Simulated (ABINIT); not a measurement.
**How the form of the self-energy moves the gap of TlBr (Pm-3m)**

Wanted: the gap of TlBr (Pm-3m) under several approximations, with cost.

Calculated with ABINIT 10.8.3; PBE and many-body steps on it, plane waves.

### Step 1. The starting structure

It takes space group Pm-3m (No. 221, cubic). Conventional cell: a = 3.980 Å, b = 3.980 Å, c = 3.980 Å, α = 90.00°, β = 90.00°, γ = 90.00°. Tl has 8 Br at 3.45 Å nearest. Br has 8 Tl at 3.45 Å nearest. Farther neighbours and most contacts between anions are not listed.

As a file:

```cif
data_structure
_symmetry_space_group_name_H-M 'P 1'
_symmetry_Int_Tables_number 1
_cell_length_a 3.9800
_cell_length_b 3.9800
_cell_length_c 3.9800
_cell_angle_alpha 90.000
_cell_angle_beta 90.000
_cell_angle_gamma 90.000
_cell_volume 63.04
loop_
_atom_site_label
_atom_site_type_symbol
_atom_site_fract_x
_atom_site_fract_y
_atom_site_fract_z
_atom_site_occupancy
Tl1 Tl 0.00000 0.00000 0.00000 1
Br2 Br 0.50000 0.50000 0.50000 1
```

The cell and positions come from the Crystallography Open Database and are kept as given unless a step says otherwise. Spin-orbit coupling is left out unless a step names it.

### Step 2. Empty states on the mesh, 4×4×4 mesh, 289 bands

This step: ABINIT 10.8.3; DFT, PBE, plane waves, norm-conserving pseudopotentials.

The sums over transitions need many empty states on a uniform mesh; this step solves for them.

Contents of run.abi:

```
acell 3*1.0 Angstrom
rprim 
  3.980000000000 0.000000000000 0.000000000000
  0.000000000000 3.980000000000 0.000000000000
  0.000000000000 0.000000000000 3.980000000000
ntypat 2
znucl 81 35
natom 2
typat 1 2
xred 
  0.000000000000 0.000000000000 0.000000000000
  0.500000000000 0.500000000000 0.500000000000
pp_dirpath "pseudos"
pseudos "Tl.upf, Br.upf"
ecut 34
ngkpt 4 4 4
nshiftk 1
shiftk 0 0 0
kptopt 1
chksymbreak 0
irdden 1
istwfk *1
nband 289
prtvol 0
optdriver 6
gwr_task "HDIAGO"
paral_kgb 0
occopt 1
indata_prefix "in"
outdata_prefix "out"
tmpdata_prefix "tmp"
```

The run is started by

```
$ OMP_NUM_THREADS=1 mpirun -n 4 abinit run.abi > log
```

The log of the run:

```text
.Version 10.8.3 of ABINIT. v10.8.2 released Aug 2026.

 Symmetries : space group Pm -3 m (#221); Bravais cP (primitive cubic)
[... echo of the input left out ...]
== DATASET  1 ==================================================================
-   mpi_nproc: 4, omp_nthreads: 1 (-1 if OMP is not activated)

--- !DatasetInfo
iteration_state: {dtset: 1, }
dimensions: {natom: 2, nkpt: 10, mband: 289, nsppol: 1, nspinor: 1, nspden: 1, mpw: 4068, }
cutoff_energies: {ecut:  34.0, pawecutdg:  -1.0, }
[...]
Direct band gap semiconductor
 Fundamental gap:     1.862 (eV)
   VBM:     3.826 (eV) at k: [ 5.0000E-01,  0.0000E+00,  0.0000E+00]
   CBM:     5.688 (eV) at k: [ 5.0000E-01,  0.0000E+00,  0.0000E+00]
 Direct gap:         1.862 (eV) at k: [ 5.0000E-01,  0.0000E+00,  0.0000E+00]

== END DATASET(S) ==============================================================
================================================================================

 -outvars: echo values of variables after computation  --------
           etotal      0.0000000000E+00
            nband         289
             nkpt          10
          spgroup         221
 [... the other variables as echoed above ...]

 Calculation completed.
```

The job ended after 2.3 min (4 MPI ranks of Arm Neoverse V1, shared host; peak memory 3.7 GiB; 9.2 min of CPU time).

Numbers from this step:

| Quantity | Value |
| --- | --- |
| gap | 1.862 eV |
| k of the valence top | 0.5, 0, 0 |
| k of the conduction bottom | 0.5, 0, 0 |
| least direct gap | 1.862 eV |
| k points computed | 10 |
| lowest point of the top converged band, above the valence top | 135.0814 eV |

On this mesh the gap is 1.862 eV.

The density comes from a self-consistent run that is not shown.

### Step 3. Screening, 4×4×4 mesh, 281 bands, screening to 228.6 eV

The RPA dielectric matrix is built and inverted for each q.

This step: RPA screening on PBE, plane waves, norm-conserving pseudopotentials.

Edit run.abi of step 2 so:

```diff
@@ -20,10 +20,11 @@
 chksymbreak 0
-irdden 1
 istwfk *1
-nband 289
-prtvol 0
-optdriver 6
-gwr_task "HDIAGO"
-paral_kgb 0
 occopt 1
+irdwfk 1
+optdriver 3
+nband 281
+ecuteps 8.4
+inclvkb 2
+awtr 1
+symchi 1
 indata_prefix "in"
```

The log of the run:

```text
.Version 10.8.3 of ABINIT. v10.8.2 released Aug 2026.

 Symmetries : space group Pm -3 m (#221); Bravais cP (primitive cubic)
[... echo of the input left out ...]
== DATASET  1 ==================================================================
-   mpi_nproc: 4, omp_nthreads: 1 (-1 if OMP is not activated)

--- !DatasetInfo
iteration_state: {dtset: 1, }
dimensions: {natom: 2, nkpt: 10, mband: 281, nsppol: 1, nspinor: 1, nspden: 1, mpw: 4068, }
cutoff_energies: {ecut:  34.0, pawecutdg:  -1.0, }
electrons: {nelect:   3.80000000E+01, charge:   0.00000000E+00, occopt:   1.00000000E+00, tsmear:   1.00000000E-02, }

 SCREENING: Calculation of the susceptibility and dielectric matrices

 Based on a program developped by R.W. Godby, V. Olevano, G. Onida, and L. Reining.
 Incorporated in ABINIT by V. Olevano, G.-M. Rignanese, and M. Torrent.
.Using double precision arithmetic ; gwpc =  8

[... cell and pseudopotentials left out ...]
--------------------------------------------------------------------------------

 ==== K-mesh for the wavefunctions ====
 Number of points in the irreducible wedge :    10
[... list of points left out ...]
 Together with 48 symmetry operations and time-reversal symmetry
 yields    64 points in the full Brillouin Zone.

 ==== Q-mesh for the screening function ====
 Number of points in the irreducible wedge :    10
[... list of points left out ...]
 Together with 48 symmetry operations and time-reversal symmetry
 yields    64 points in the full Brillouin Zone.

 setmesh: FFT mesh size selected  =    30x   30x   30
          total number of points  =        27000

 vcoul_init : cutoff-mode = AUXILIARY_FUNCTION
 q-points for optical limit:   1
     1)      0.000010    0.000020    0.000030

- screening: taking advantage of time-reversal symmetry
- Maximum band index for partially occupied states nbvw = 19
- Remaining bands to be divided among processors   nbcw = 262
- Number of bands treated by each node ~65

 Number of electrons calculated from density =   38.0000; Expected =   38.0000
 average of density, n =  0.089318
 r_s =    1.3878
 omega_plasma =   28.8287 [eV]

 calculating chi0 at frequencies [eV] :
  1    0.000000E+00    0.000000E+00
  2    0.000000E+00    2.882866E+01

--------------------------------------------------------------------------------
  q-point number  1        q = ( 0.000000, 0.000000, 0.000000) [r.l.u.]
--------------------------------------------------------------------------------
[... chi0 elements left out ...]
 For q-point:  0.000010 0.000020 0.000030
  dielectric constant =   6.5258
  dielectric constant without local fields =   7.5514

  Average fulfillment of the sum rule on Im[epsilon] for q-point    1 :     92.28  [%]
[... wings left out ...]
  q-point number  2        q = ( 0.250000, 0.000000, 0.000000) [r.l.u.]
--------------------------------------------------------------------------------
[... chi0 elements left out ...]
  Average fulfillment of the sum rule on Im[epsilon] for q-point    2 :    103.85  [%]

 [... 8 further q-points ...]
```

Elapsed: 6.2 min, on 4 MPI ranks; peak memory 2.1 GiB; 25 min of CPU time.

Numbers from this step:

- ε∞ with local fields, on this mesh, along the program's q direction: 6.526
- the same without local fields: 7.551
- plasma frequency: 28.83 eV
- plane waves in the screening matrix: 485

Local fields lower ε∞ by 14 %. On a Γ-centred mesh this coarse the value itself is usually too large, while a short band sum pulls it down.

### Step 4. G0W0, Godby-Needs plasmon pole

The self-energy is evaluated for the states that the input lists, and the levels follow from it, in one-shot runs by the linearised quasiparticle equation.

This step: G0W0 on PBE, plane waves, norm-conserving pseudopotentials.

Edit run.abi of step 3 so:

```diff
@@ -23,8 +23,17 @@
 irdwfk 1
-optdriver 3
+optdriver 4
 nband 281
+gwcalctyp 0
+ecutsigx 34
+symsigma 1
+nkptgw 2
+kptgw 
+  0.5000000000 0.0000000000 0.0000000000
+  0.0000000000 0.0000000000 0.0000000000
+bdgw 
+  17 22
+  17 21
 ecuteps 8.4
-inclvkb 2
-awtr 1
-symchi 1
+irdscr 1
+ppmodel 1
 indata_prefix "in"
```

The log of the run:

```text
.Version 10.8.3 of ABINIT. v10.8.2 released Aug 2026.

 Symmetries : space group Pm -3 m (#221); Bravais cP (primitive cubic)
[... echo of the input left out ...]
== DATASET  1 ==================================================================
-   mpi_nproc: 4, omp_nthreads: 1 (-1 if OMP is not activated)

--- !DatasetInfo
iteration_state: {dtset: 1, }
dimensions: {natom: 2, nkpt: 10, mband: 281, nsppol: 1, nspinor: 1, nspden: 1, mpw: 4068, }
cutoff_energies: {ecut:  34.0, pawecutdg:  -1.0, }
electrons: {nelect:   3.80000000E+01, charge:   0.00000000E+00, occopt:   1.00000000E+00, tsmear:   1.00000000E-02, }

 SIGMA: Calculation of the GW corrections

 Based on a program developped by R.W. Godby, V. Olevano, G. Onida, and L. Reining.
 Incorporated in ABINIT by V. Olevano, G.-M. Rignanese, and M. Torrent.
.Using double precision arithmetic ; gwpc =  8

[... cell and pseudopotentials left out ...]
--------------------------------------------------------------------------------

 ==== K-mesh for the wavefunctions ====
 Number of points in the irreducible wedge :    10
[... list of points left out ...]
 Together with 48 symmetry operations and time-reversal symmetry
 yields    64 points in the full Brillouin Zone.

 ==== Q-mesh for screening function ====
 Number of points in the irreducible wedge :    10
[... list of points left out ...]
 Together with 48 symmetry operations and time-reversal symmetry
 yields    64 points in the full Brillouin Zone.

 vcoul_init : cutoff-mode = AUXILIARY_FUNCTION
 q-points for optical limit:   1
     1)      0.000010    0.000020    0.000030
 setmesh: FFT mesh size selected  =    40x   40x   40
          total number of points  =        64000

 Number of electrons calculated from density =   38.0000; Expected =   38.0000
 average of density, n =  0.089318
 r_s =    1.3878
 omega_plasma =   28.8287 [eV]

 === KS Band Gaps ===
  >>>> For spin  1
   Minimum direct gap =   1.8625 [eV], located at k-point      :   0.5000  0.0000  0.0000
   Fundamental gap    =   1.8625 [eV], Top of valence bands at :   0.5000  0.0000  0.0000
                                       Bottom of conduction at :   0.5000  0.0000  0.0000
 SIGMA fundamental parameters:
 PLASMON POLE MODEL  1
 number of plane-waves for SigmaX                 3959
 number of plane-waves for SigmaC and W            485
 number of plane-waves for wavefunctions          3959
 number of bands                                   281
 number of independent spin polarizations            1
 number of spinorial components                      1
 number of k-points in IBZ                          10
 number of q-points in IBZ                          10
 number of symmetry operations                      48
 number of k-points in BZ                           64
 number of q-points in BZ                           64
 number of frequencies for dSigma/dE                 9
 frequency step for dSigma/dE [eV]                0.25
 number of omega for Sigma on real axis              0
 max omega for Sigma on real axis  [eV]           0.00
 zcut for avoiding poles [eV]                     0.10

 EPSILON^-1 parameters (SCR file):
 dimension of the eps^-1 matrix on file            485
 dimension of the eps^-1 matrix used               485
 number of plane-waves for wavefunctions          3959
 number of bands                                   281
 number of q-points in IBZ                          10
 number of frequencies                               2
 number of real frequencies                          1
 number of imag frequencies                          1

 matrix elements of self-energy operator (all in [eV])

 Perturbative Calculation

--- !SelfEnergy_ee
iteration_state: {dtset: 1, }
kpoint     : [   0.500,    0.000,    0.000, ]
spin       : 1
KS_gap     :    1.862
QP_gap     :    3.522
Delta_QP_KS:    1.659
data: !SigmaeeData |
     Band     E0 <VxcDFT>   SigX SigC(E0)      Z dSigC/dE  Sig(E)    E-E0       E
       17   3.024 -14.779 -19.802   2.551   0.794  -0.259 -16.742  -1.964   1.060
       18   3.024 -14.779 -19.802   2.551   0.794  -0.259 -16.742  -1.964   1.060
       19   3.826 -14.940 -18.381   1.410   0.807  -0.240 -16.578  -1.638   2.188
       20   5.688  -9.447  -6.169  -3.254   0.832  -0.202  -9.427   0.021   5.709
       21   9.598 -10.016  -5.523  -3.975   0.824  -0.213  -9.589   0.427  10.024
       22   9.598 -10.016  -5.523  -3.975   0.824  -0.213  -9.589   0.427  10.024

--- !SelfEnergy_ee
iteration_state: {dtset: 1, }
kpoint     : [   0.000,    0.000,    0.000, ]
spin       : 1
KS_gap     :    8.321
QP_gap     :   10.404
Delta_QP_KS:    2.084
data: !SigmaeeData |
     Band     E0 <VxcDFT>   SigX SigC(E0)      Z dSigC/dE  Sig(E)    E-E0       E
       17   2.525 -13.885 -18.874   2.579   0.794  -0.260 -15.797  -1.912   0.613
       18   2.525 -13.885 -18.874   2.579   0.794  -0.260 -15.797  -1.912   0.613
       19   2.525 -13.885 -18.874   2.579   0.794  -0.260 -15.797  -1.912   0.613
       20  10.846  -8.544  -4.214  -4.123   0.827  -0.209  -8.372   0.172  11.017
       21  10.846  -8.544  -4.214  -4.123   0.827  -0.209  -8.372   0.172  11.017

== END DATASET(S) ==============================================================
================================================================================

 -outvars: echo values of variables after computation  --------
           etotal      0.0000000000E+00
            nband         281
             nkpt          10
          spgroup         221
 [... the other variables as echoed above ...]

 Calculation completed.
```

It took 2.1 min on 4 MPI ranks; peak memory 2.3 GiB.

Numbers from this step:

```yaml
g0w0_gap_on_the_points_computed: 3.521 eV
starting_gap_on_the_mesh: 1.862 eV
k_of_the_valence_top: 0.5, 0, 0
k_of_the_conduction_bottom: 0.5, 0, 0
z_at_the_valence_top: 0.807
z_at_the_conduction_bottom: 0.832
least_direct_g0w0_gap_on_the_computed_points: 3.521 eV
```

The gap on the mesh goes from 1.86 eV to 3.52 eV, a correction of +1.66 eV.

### Step 5. G0W0, Hybertsen-Louie plasmon pole

Edit run.abi of step 4 so:

```diff
@@ -37,3 +37,3 @@
 irdscr 1
-ppmodel 1
+ppmodel 2
 indata_prefix "in"
```

The log of the run:

```text
.Version 10.8.3 of ABINIT. v10.8.2 released Aug 2026.

 Symmetries : space group Pm -3 m (#221); Bravais cP (primitive cubic)
[... echo of the input left out ...]
== DATASET  1 ==================================================================
-   mpi_nproc: 4, omp_nthreads: 1 (-1 if OMP is not activated)

--- !DatasetInfo
iteration_state: {dtset: 1, }
dimensions: {natom: 2, nkpt: 10, mband: 281, nsppol: 1, nspinor: 1, nspden: 1, mpw: 4068, }
cutoff_energies: {ecut:  34.0, pawecutdg:  -1.0, }
electrons: {nelect:   3.80000000E+01, charge:   0.00000000E+00, occopt:   1.00000000E+00, tsmear:   1.00000000E-02, }

 SIGMA: Calculation of the GW corrections

 Based on a program developped by R.W. Godby, V. Olevano, G. Onida, and L. Reining.
 Incorporated in ABINIT by V. Olevano, G.-M. Rignanese, and M. Torrent.
.Using double precision arithmetic ; gwpc =  8

[... cell and pseudopotentials left out ...]
--------------------------------------------------------------------------------

 ==== K-mesh for the wavefunctions ====
 Number of points in the irreducible wedge :    10
[... list of points left out ...]
 Together with 48 symmetry operations and time-reversal symmetry
 yields    64 points in the full Brillouin Zone.

 ==== Q-mesh for screening function ====
 Number of points in the irreducible wedge :    10
[... list of points left out ...]
 Together with 48 symmetry operations and time-reversal symmetry
 yields    64 points in the full Brillouin Zone.

 vcoul_init : cutoff-mode = AUXILIARY_FUNCTION
 q-points for optical limit:   1
     1)      0.000010    0.000020    0.000030
 setmesh: FFT mesh size selected  =    40x   40x   40
          total number of points  =        64000

 Number of electrons calculated from density =   38.0000; Expected =   38.0000
[...]
number of omega for Sigma on real axis              0
 max omega for Sigma on real axis  [eV]           0.00
 zcut for avoiding poles [eV]                     0.10

 EPSILON^-1 parameters (SCR file):
 dimension of the eps^-1 matrix on file            485
 dimension of the eps^-1 matrix used               485
 number of plane-waves for wavefunctions          3959
 number of bands                                   281
 number of q-points in IBZ                          10
 number of frequencies                               2
 number of real frequencies                          1
 number of imag frequencies                          1

 matrix elements of self-energy operator (all in [eV])

 Perturbative Calculation

--- !SelfEnergy_ee
iteration_state: {dtset: 1, }
kpoint     : [   0.500,    0.000,    0.000, ]
spin       : 1
KS_gap     :    1.862
QP_gap     :    3.630
Delta_QP_KS:    1.767
data: !SigmaeeData |
     Band     E0 <VxcDFT>   SigX SigC(E0)      Z dSigC/dE  Sig(E)    E-E0       E
       17   3.024 -14.779 -19.802   2.143   0.858  -0.166 -17.250  -2.471   0.553
       18   3.024 -14.779 -19.802   2.143   0.858  -0.166 -17.250  -2.471   0.553
       19   3.826 -14.940 -18.381   1.000   0.863  -0.158 -17.048  -2.108   1.718
[...]
--- !SelfEnergy_ee
iteration_state: {dtset: 1, }
kpoint     : [   0.000,    0.000,    0.000, ]
spin       : 1
KS_gap     :    8.321
QP_gap     :   10.674
Delta_QP_KS:    2.353
data: !SigmaeeData |
     Band     E0 <VxcDFT>   SigX SigC(E0)      Z dSigC/dE  Sig(E)    E-E0       E
[...]
20  10.846  -8.544  -4.214  -4.425   0.881  -0.136  -8.627  -0.083  10.762
       21  10.846  -8.544  -4.214  -4.425   0.881  -0.136  -8.627  -0.083  10.762

== END DATASET(S) ==============================================================
================================================================================

 -outvars: echo values of variables after computation  --------
           etotal      0.0000000000E+00
            nband         281
             nkpt          10
          spgroup         221
 [... the other variables as echoed above ...]

 Calculation completed.
```

Elapsed: 2 min, on 4 MPI ranks; peak memory 2.2 GiB; 8 min of CPU time.

This step gave:

```
G0W0 gap on the points computed              : 3.629 eV
starting gap on the mesh                     : 1.862 eV
k of the valence top                         : 0.5, 0, 0
k of the conduction bottom                   : 0.5, 0, 0
Z at the valence top                         : 0.863
Z at the conduction bottom                   : 0.879
least direct G0W0 gap on the computed points : 3.629 eV
```

Against G0W0 in ABINIT (4×4×4 mesh, 281 bands, screening to 228.6 eV, Godby-Needs plasmon pole), the gap moves by +0.108 eV.

### Step 6. G0W0, von der Linden-Horsch plasmon pole

Edit run.abi of step 5 so:

```diff
@@ -37,3 +37,3 @@
 irdscr 1
-ppmodel 2
+ppmodel 3
 indata_prefix "in"
```

The log of the run:

```text
.Version 10.8.3 of ABINIT. v10.8.2 released Aug 2026.

 Symmetries : space group Pm -3 m (#221); Bravais cP (primitive cubic)
[... echo of the input left out ...]
== DATASET  1 ==================================================================
-   mpi_nproc: 4, omp_nthreads: 1 (-1 if OMP is not activated)

--- !DatasetInfo
iteration_state: {dtset: 1, }
dimensions: {natom: 2, nkpt: 10, mband: 281, nsppol: 1, nspinor: 1, nspden: 1, mpw: 4068, }
cutoff_energies: {ecut:  34.0, pawecutdg:  -1.0, }
[...]
Band     E0 <VxcDFT>   SigX SigC(E0)      Z dSigC/dE  Sig(E)    E-E0       E
[...]
20  10.846  -8.544  -4.214  -4.688   0.907  -0.102  -8.868  -0.324  10.521
       21  10.846  -8.544  -4.214  -4.688   0.907  -0.102  -8.868  -0.324  10.521

== END DATASET(S) ==============================================================
================================================================================

 -outvars: echo values of variables after computation  --------
           etotal      0.0000000000E+00
            nband         281
             nkpt          10
          spgroup         221
 [... the other variables as echoed above ...]

 Calculation completed.
```

Wall time 41 s (4 MPI ranks); peak memory 2 GiB.

This step gave:

- G0W0 gap on the points computed: 3.624 eV
- starting gap on the mesh: 1.862 eV
- k of the valence top: 0.5, 0, 0
- k of the conduction bottom: 0.5, 0, 0
- least direct G0W0 gap on the computed points: 3.624 eV

Against G0W0 in ABINIT (4×4×4 mesh, 281 bands, screening to 228.6 eV, Godby-Needs plasmon pole), the gap moves by +0.103 eV.

[end of part 1 of 2]

[Paths, hosts, dates, memory and timing lines, banners, echoed tables and standing remarks are left out of the program output.]

[Logs are printed without paths, hosts, clocks, repeated set-up lines and the standing remarks that a program may print on its own settings, such as how far it seeks lower states.]

[Runs of the session that timed out or met a known fault of the program may be left out.]

[Hosts, paths, dates, database ids (printed as entryN), source tags and the programs' standing remarks are cut or masked in the printed files.]

[G0W0 gaps are taken among the corrected bands and points alone; a level outside them can change the order at an edge.]

[Where the unnamed code stands beside ABINIT at settings called matched, ABINIT's density can come from a denser mesh and the files from another edition; pairs whose starting gaps differed by over 0.03 eV were left out, so agreement reads better than it is.]
